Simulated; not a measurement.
## SiC (P6_3mc): band gap by G0W0 on HSE06

Wanted: the gap of SiC (P6_3mc) with a many-body correction, and the time that it takes.

Calculated with the unnamed code; HSE06, then G0W0 on it, plane waves, PAW.

**What was measured.**

- Gap 3.26 eV: band gap at cryogenic temperature; bulk crystal (literature value) (quoted in “Silicon carbide diodes for neutron detection”, 2020, arxiv:2009.14696).

- Gap 3.285 eV: band gap at low temperature, quoted from earlier experiments; bulk crystal (quoted in “Excitation properties of the divacancy in 4H-SiC”, 2018, arxiv:1804.01167).

- Gap 3.2 eV: experimental band gap quoted from earlier work; bulk crystal (quoted in “Local vibrational modes of Si vacancy spin qubits in SiC”, 2020, arxiv:2002.00067).

### Step 1. The starting structure

The structure is hexagonal, space group P6_3mc (No. 186). Conventional cell: a = 3.076 Å, b = 3.076 Å, c = 10.071 Å, α = 90.00°, β = 90.00°, γ = 120.00°. Nearest to Si lie 4 C at 1.88 to 1.89 Å. Si has 4 C at 1.88 to 1.89 Å nearest. C has 4 Si at 1.88 to 1.89 Å nearest. C has 4 Si at 1.88 to 1.89 Å nearest. Farther neighbours are not listed.

Coordinates:

```cif
data_structure
_symmetry_space_group_name_H-M 'P 1'
_symmetry_Int_Tables_number 1
_cell_length_a 3.0757
_cell_length_b 3.0757
_cell_length_c 10.0706
_cell_angle_alpha 90.000
_cell_angle_beta 90.000
_cell_angle_gamma 120.000
_cell_volume 82.50
loop_
_atom_site_label
_atom_site_type_symbol
_atom_site_fract_x
_atom_site_fract_y
_atom_site_fract_z
_atom_site_occupancy
Si1 Si 0.66667 0.33333 0.93784 1
Si2 Si 0.33333 0.66667 0.43784 1
Si3 Si 0.00000 0.00000 0.68789 1
Si4 Si 0.00000 0.00000 0.18789 1
C5 C 0.66667 0.33333 0.74980 1
C6 C 0.33333 0.66667 0.24980 1
C7 C 0.00000 0.00000 0.50046 1
C8 C 0.00000 0.00000 0.00046 1
```

The cell and positions are those that the Materials Project relaxed with its own functionals (PBE, PBE+U or r2SCAN), kept fixed. The default PAW set here is soft_2. Its files were made with PBE.

### Step 2. HSE06 levels on the mesh and at listed points

HSE06 mixes in a quarter of exact exchange at short range.

This step: DFT, HSE06, plane waves, PAW.

Contents of input.yaml:

```yaml
crystal:
  lattice:
    - [3.0756941497, 0.0, 0.0]
    - [-1.5378470748, 2.6636292679, 0.0]
    - [0.0, 0.0, 10.07064648]
  atoms:
    - { symbol: Si, position: [0.66666667, 0.33333333, 0.93784198] }
    - { symbol: Si, position: [0.33333333, 0.66666667, 0.43784198] }
    - { symbol: Si, position: [0.0, 0.0, 0.68789438] }
    - { symbol: Si, position: [0.0, 0.0, 0.18789438] }
    - { symbol: C, position: [0.66666667, 0.33333333, 0.74980259] }
    - { symbol: C, position: [0.33333333, 0.66666667, 0.24980259] }
    - { symbol: C, position: [0.0, 0.0, 0.50046005] }
    - { symbol: C, position: [0.0, 0.0, 0.00046005] }
kpoints:
  mp_grid: { grid: [6, 6, 2] }
  band_path:
    path:
      - [0.0, 0.0, 0.0]
      - [0.5, 0.0, 0.0]
      - [0.33333333, 0.33333333, 0.0]
      - [0.0, 0.0, 0.5]
      - [0.5, 0.0, 0.5]
      - [0.33333333, 0.33333333, 0.5]
    npoints: 1
hamiltonian:
  xc: hse06
scf:
  occupations: { method: fixed }
  n_extra_bands: 6
output:
  eigenvalues: true
```

On the command line:

```bash
> dft run input.yaml --threads 3 --pin off --max-ram 92160MiB --backend cuda --events-out ev --progress --plain --runs-dir out --devices 1 --max-vram 13GiB  # rebuilt from the run's record
```

Numbers of over 12 decimals in the logs are rounded to 6 here.

What it wrote:

```text
scf.n_extra_bands = 6 over 16 filled bands (N_el = 32.0): the run solves 22 bands
GPUs: using 1 of 1 available (devices: 1).
Engine: dft, x86_64-unknown-linux-gnu
Pseudopotentials: kind: paw
Pseudopotential: Si, paw, valence charge 4, recommended cutoff 420 eV (normal), Si.paw
Pseudopotential: C, paw, valence charge 4, recommended cutoff 420 eV (normal), C.paw
Functional definition: HSE06
  parameter a = 0.25
  parameter omega = 0.11/bohr
  exchange = pbe_x - a*pbe_x_sr(omega) + a*exact_x_sr(omega)
  correlation = pbe_c
davidson cushion auto → on  (no smearing: the cushion is to keep the highest requested band from converging to the state above it; pin scf.eigensolver.cushion to override)
device memory: the entry about to start is reckoned to put 0.8 GiB on a device that reports 51.4 GiB free (of which the cap on the GPU budget leaves the run 13.0 GiB)
GPU FFT provider: cuFFT
GPU libraries: cuBLAS 13.8.2, cuFFT 12.4.0, cuSOLVER 12.3.4
Crystal: 8 atoms, lattice volume = 82.504 Å³
Basis set: ecut = 420 eV, 1605 PW (Γ)
Bands: 22, of which v1, the nominal top of the filled ones, is band 16 counted from 1 (15 counted from 0)
Symmetry: 12 space group operations
Space group: P63mc (ITA 186), of the structure as read, at distance tolerance 4.4e-5 Å
k-points: 14 of 72
Non-local potential: Si, projectors of the file, l = 0: 2, l = 1: 2, l = 2: 2
Non-local potential: C, projectors of the file, l = 0: 2, l = 1: 2, l = 2: 1
PAW form: soft (Blöchl's): semilocal exchange-correlation on the pseudo side does not see the compensation charge
PAW frozen core: Si, regenerated for the run's functional, and the local potential with it (the file was generated under x = pbe(κ = 0.804, μ = 0.219515), c = pbe(β = 0.066725))
PAW frozen core: C, regenerated for the run's functional, and the local potential with it (the file was generated under x = pbe(κ = 0.804, μ = 0.219515), c = pbe(β = 0.066725))
PAW one-centre angular grid: Si, 110 points (default); XC on 64 Gauss nodes
PAW one-centre angular grid: C, 110 points (default); XC on 64 Gauss nodes
Initial density: superposition of atomic densities (neutral atoms: chi_scale 0, normalization atom), corrected by the library's trained network
Initial wavefunctions: pseudopotential atomic-orbital guess
GPU buffer pool allocated for 41472 grid points (all kernels)
GPU transforms: local potential and band sums: pruned to the plane-wave sphere, on 24×24×72
Functional: x = pbe(κ = 0.804, μ = 0.219515), c = pbe(β = 0.066725), warm-up for x = pbe(κ = 0.804, μ = 0.219515) + 0.25 (exact − pbe) at short range (hse, ω = 0.207870 Å⁻¹), c = pbe(β = 0.066725); HSE06 as pw.x's `hse` composes it (authors' and Libxc's form: `xc: wpbeh`)
SCF iter   1: F=—  HF=-3548.589828 eV  |F-HF|=—  |Δ(HF+E_count)|=         —  Δρ=2.24e-3  dr2=4.00e-3  ethr=1.77e-3  ⟨swp⟩=8.6  Hψ=1692  notcnv=0
preconditioner: auto → none  [insulator: Δε(μ)=2.199 eV  Ē_g=11.359 eV  n_scr=6 (ndim 8)  ℏωp=23.1 eV  f_vac=0.000]
iter 2 solved again at ethr=9.87e-7 eV; its pass at ethr=1.25e-5 eV (dr2=3.16e-4 eV) is discarded
SCF iter   2: F=-3548.589935 eV  HF=-3548.589812 eV  |F-HF|=1.23e-4  |Δ(HF+E_count)|=   1.60e-5  Δρ=8.60e-4  dr2=3.20e-4  ethr=9.87e-7  ⟨swp⟩=2.7  Hψ=1773  notcnv=0  defer=1
SCF 1 stopped early in 2 iterations: F = -3548.589935 eV  dr2 = 3.20e-4
  greatest PAW one-centre occupation: 0.646 electrons in one spin orbital (limit 2), on the C atom at site 5 (counted from 0), in its partial waves of l = 0
device memory: the entry about to start is reckoned to put 1.4 GiB (of the 1.4 GiB reckoned in all, the device holds 0.1 GiB already) on a device that reports 51.2 GiB free (of which the cap on the GPU budget leaves the run 13.0 GiB)
GPU FFT provider: cuFFT
GPU libraries: cuBLAS 13.8.2, cuFFT 12.4.0, cuSOLVER 12.3.4
Initial density: handed on by an earlier stage of this run
Initial wavefunctions: those handed on with the density
GPU buffer pool allocated for 41472 grid points (all kernels)
GPU transforms: local potential and band sums: pruned to the plane-wave sphere, on 24×24×72
Functional: x = pbe(κ = 0.804, μ = 0.219515) + 0.25 (exact − pbe) at short range (hse, ω = 0.207870 Å⁻¹), c = pbe(β = 0.066725); HSE06 as pw.x's `hse` composes it (authors' and Libxc's form: `xc: wpbeh`)
Exchange kernel: α = 0.2500, screened, ω = 0.2079 Å⁻¹, Wigner–Seitz truncation, v(0) = 1043.0521 eV·Å³, q-mesh 6×6×2, nearest image of the exchange supercell L = 18.45 Å, pair-density grid 15×15×48, without the augmentation charges, whose exchange is taken in its separable form by FFT convolution over the k-point mesh (sized by the pseudopotential files, 18×18×72 at the most), smooth part of the exact exchange by density-matrix convolution in up to 1.87 GiB of GPU memory as planned if the GPU has room (build and FFT work areas not counted)
Frozen-core exchange: fock
SCF iter   1: F=—  HF=-3551.154001 eV  |F-HF|=—  |Δ(HF+E_count)|=         —  Δρ=5.44e-3  dr2=1.55e-2  ethr=1.00e-5  ⟨swp⟩=7.5  Hψ=1561  notcnv=0
preconditioner: auto → none  [insulator: Δε(μ)=3.111 eV  Ē_g=13.094 eV  n_scr=6 (ndim 8)  ℏωp=23.1 eV  f_vac=0.000]
SCF iter   2: F=—  HF=-3551.147822 eV  |F-HF|=—  |Δ(HF+E_count)|=   6.18e-3  Δρ=2.52e-3  dr2=3.39e-3  ethr=1.00e-5  ⟨swp⟩=3.0  Hψ=908  notcnv=0
SCF iter   3: F=—  HF=-3551.156576 eV  |F-HF|=—  |Δ(HF+E_count)|=   8.75e-3  Δρ=7.70e-4  dr2=5.24e-4  ethr=7.93e-6  ⟨swp⟩=3.6  Hψ=922  notcnv=0
SCF iter   4: F=—  HF=-3551.156417 eV  |F-HF|=—  |Δ(HF+E_count)|=   1.59e-4  Δρ=2.28e-4  dr2=5.90e-5  ethr=1.54e-6  ⟨swp⟩=3.0  Hψ=929  notcnv=0
SCF iter   5: F=-3551.156537 eV  HF=-3551.156542 eV  |F-HF|=4.66e-6  |Δ(HF+E_count)|=   1.25e-4  Δρ=1.19e-4  dr2=9.91e-6  ethr=1.44e-7  ⟨swp⟩=4.4  Hψ=1023  notcnv=0
SCF 2 stopped early in 5 iterations: F = -3551.156537 eV  dr2 = 9.91e-6
  greatest PAW one-centre occupation: 0.647 electrons in one spin orbital (limit 2), on the C atom at site 4 (counted from 0), in its partial waves of l = 0
hybrid outer 1: dexx = +1.108e-2 eV, tail = 2.95e-5 eV
GPU FFT provider: cuFFT
GPU libraries: cuBLAS 13.8.2, cuFFT 12.4.0, cuSOLVER 12.3.4
GPU buffer pool allocated for 41472 grid points (all kernels)
GPU transforms: local potential and band sums: pruned to the plane-wave sphere, on 24×24×72
Exchange kernel: α = 0.2500, screened, ω = 0.2079 Å⁻¹, Wigner–Seitz truncation, v(0) = 1043.0521 eV·Å³, q-mesh 6×6×2, nearest image of the exchange supercell L = 18.45 Å, pair-density grid 15×15×48, without the augmentation charges, whose exchange is taken in its separable form by FFT convolution over the k-point mesh (sized by the pseudopotential files, 18×18×72 at the most), smooth part of the exact exchange by density-matrix convolution in up to 1.87 GiB of GPU memory as planned if the GPU has room (build and FFT work areas not counted)
Frozen-core exchange: fock
SCF iter   1: F=—  HF=-3551.156451 eV  |F-HF|=—  |Δ(HF+E_count)|=         —  Δρ=4.43e-5  dr2=1.98e-6  ethr=4.60e-7  ⟨swp⟩=2.9  Hψ=707  notcnv=0
preconditioner: auto → none  [insulator: Δε(μ)=3.142 eV  Ē_g=13.104 eV  n_scr=6 (ndim 8)  ℏωp=23.1 eV  f_vac=0.000]
iter 2 solved again at ethr=7.02e-11 eV; its pass at ethr=5.24e-9 eV (dr2=2.25e-8 eV) is discarded
SCF iter   2: F=-3551.156451 eV  HF=-3551.156451 eV  |F-HF|=3.37e-10  |Δ(HF+E_count)|=   4.65e-7  Δρ=8.42e-6  dr2=3.87e-8  ethr=7.02e-11  ⟨swp⟩=3.5  Hψ=1744  notcnv=0
SCF 3 converged in 2 iterations: F = -3551.156451 eV  dr2 = 3.87e-8
  greatest PAW one-centre occupation: 0.647 electrons in one spin orbital (limit 2), on the C atom at site 5 (counted from 0), in its partial waves of l = 0
hybrid outer 2: dexx = +1.555e-7 eV, tail = 8.19e-8 eV, Δε = 1.70e-3 eV (about 1.58e-4 eV left of the loop's levels)
the search or the solves at the SCF's close seem to have found levels that the self-consistency loop had missed (the run counts 1). By its estimate they hold under 1e-12 electrons; where the run keeps them, the occupations were computed again with them
device memory: the entry about to start is reckoned to put 0.5 GiB on a device that reports 44.1 GiB free (of which the cap on the GPU budget leaves the run 13.0 GiB)
NSCF: frozen V_eff on 6 k-points
hybrid SCF converged: 2 outer / 7 inner (+2 warm-up), last move |dexx| = 1.55e-7 eV, tail = 8.19e-8 eV
Stability not checked: this state was not tested for a lower state beside it, because the functional holds exact exchange (a hybrid, or Hartree-Fock), whose exchange loop this test does not read (fock_operator; see scf.lower_state_search)
Free energy (F): -3551.156451 eV
Frozen-core exchange: fock
Harris-Foulkes:  -3551.156451 eV  (|F-HF|=3.37e-10)
Internal energy: -3551.156451 eV  (E = F + TS)
E sigma→0 (E₀):  -3551.156451 eV
Fermi energy:    8.990385 eV
--- Per-component energies (eV) ---
  E_band       = 77.573299
  E_kinetic    = 543.642444
  E_local      = -414.170567  (includes V_loc(G=0)·N_el)
  E_nonlocal   = 202.349928
  E_hartree    = 129.346152
  E_xc         = -343.107216
  E_vxc        = -353.692279  (∫ρ·V_xc dr)
  E_exx        = -60.874712  (= α·E_x^exact, valence–valence)
  E_paw        = -2468.515888  (= ΣΔE_a)
  E_vpaw       = -37.496500  (= ΣTr[D̂ρ^β])
  E_aug_tail   = 0.000056  (compensation charges beyond the density's cutoff)
  E_ewald      = -1139.521310
  E_core_change = -0.305338  (= ΣΔE_core)
  E_smearing   = -0.000000  (= −TS)
  E_closure    = -0.000000  (closes the sum)
  Σ components = -3551.156451   (vs F -3551.156451, Δ=9.09e-13)
--- Band table (eV; the first three rows and the last of 14) ---
  k-point 0: bands = [... 12 lower, 8.3508, 8.9405, 8.9904, 8.9904, 15.2847, 15.8960, 16.5675, 16.5863, ... 2 higher]
  k-point 1: bands = [... 12 lower, 8.7643, 8.7643, 8.7643, 8.7643, 15.5042, 15.5042, 17.0483, 17.0483, ... 2 higher]
  k-point 2: bands = [... 12 lower, 7.6505, 7.7162, 8.5819, 8.7193, 14.8771, 15.6136, 15.9117, 17.0932, ... 2 higher]
  k-point 13: bands = [... 12 lower, 5.9987, 5.9987, 6.3183, 6.3183, 13.2010, 13.2010, 16.9241, 16.9241, ... 2 higher]
```

Elapsed: 13 s, on 1 × NVIDIA H100 80GB HBM3 (shared by 6 runs) with 3 threads of AMD EPYC 7R13 (Zen 3), shared host; peak memory 1.3 GiB; 22 s of CPU time.

This step gave:

| Quantity | Value |
| --- | --- |
| gap | 3.141 eV |
| valence top at | Γ |
| conduction bottom at | M |
| least direct gap | 4.377 eV |
| exact-exchange fraction | 0.25 |

Over mesh and listed points the gap is 3.141 eV, from k = Γ to k = (0.500, 0.000, 0.000). The least direct gap found is 4.377 eV, at k = (0.500, 0.000, 0.000).

(Part 1 of 2 ends here.)

[Paths, hosts, dates, memory and timing lines, banners, echoed tables and standing remarks are left out of the program output.]

[Logs are printed without paths, hosts, clocks, repeated set-up lines and the standing remarks that a program may print on its own settings, such as how far it seeks lower states.]

[Runs of the session that timed out or met a known fault of the program may be left out.]

[Cells called generated may have been cut or substituted from an entry of the Crystallography Open Database or the Materials Project.]

[Hosts, paths, dates, database ids (printed as entryN), source tags and the programs' standing remarks are cut or masked in the printed files.]

[Where an RPA ε∞ is given, it is that of the G0W0 mesh and is not shown converged in it. Names of k-points follow the symmetry that the program found, which can be lower than the space group named. Band edges on a path are those of the sampled points; other points can move an edge, and change direct to indirect where valleys lie close.]

[Hybrid gaps are those of their k-mesh and are not shown converged in it.]
